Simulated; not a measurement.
The system is FePt3 (Isoferroplatinum), space group Pm-3m.

```
Fe Pt
1.0
     3.86400    0.00000    0.00000
     0.00000    7.72800    0.00000
     0.00000    3.86400    3.86400
Fe Pt
2 6
Direct
  0.00000 0.00000 0.00000
  0.00000 0.50000 0.00000
  0.00000 0.00000 0.50000
  0.00000 0.50000 0.50000
  0.50000 0.75000 0.50000
  0.50000 0.25000 0.50000
  0.50000 0.25000 0.00000
  0.50000 0.75000 0.00000
```

Method: PBE; plane-wave spin-polarised DFT, collinear, PAW, self-consistent single point; PAW set soft_1. Run with cutoff 420 eV, 8×4×8 k-mesh, Fermi-Dirac occupations, smearing width 0.05 eV, search for lower states off, initial order antiferro q=(0,1/2,1/2) +-, supercell matrix ([1, 0, 0], [0, 2, 0], [0, 1, 1]), start orbitals atoms, PAW set soft 1, starting moments 2.8 -2.8 0 0 0 0 0 0 μB. Functional: PBE. The cell is a database entry; whether it is the phase that this substance takes at low temperature was not checked, so the results belong to this structure alone. The program's own search for lower states was off in the run that this rests on.

Question: Give the site moment at this level of theory.

Opposed moments of equal size cancel, so the cell has no net moment. Symmetry leaves 3 kinds of site among the 8 atoms, and equivalent atoms carry values of equal size. Of the site moment by atom, the largest in size is 3.26 μB, on Fe1.

Site moment by atom:

```
atom  site moment (μB)
 Fe1              3.26
 Fe2             -3.26
 Pt3              0.00
 Pt4              0.00
 Pt5              0.00
 Pt6              0.00
 Pt7              0.00
 Pt8              0.00
```

Cost of the run (SCF, PBE, spin-polarised, FePt3, 8 atoms, k-mesh 8×4×8, cutoff 420 eV): 13 s of wall time on 4 threads of Intel Xeon Platinum 8488C (Sapphire Rapids), shared host.

[Logs and program files are shortened in this print: banners, set-up blocks, solver, clock and traceback lines can be left out without a mark of their own.]

[Logs are printed without paths, hosts, clocks, repeated set-up lines and the standing remarks that a program may print on its own settings, such as how far it seeks lower states.]

[Hosts, paths, dates, database ids (printed as entryN), source tags and the programs' standing remarks are cut or masked in the printed files.]

[Where a cell is said to come from a database of computed structures, the database is the Materials Project.]
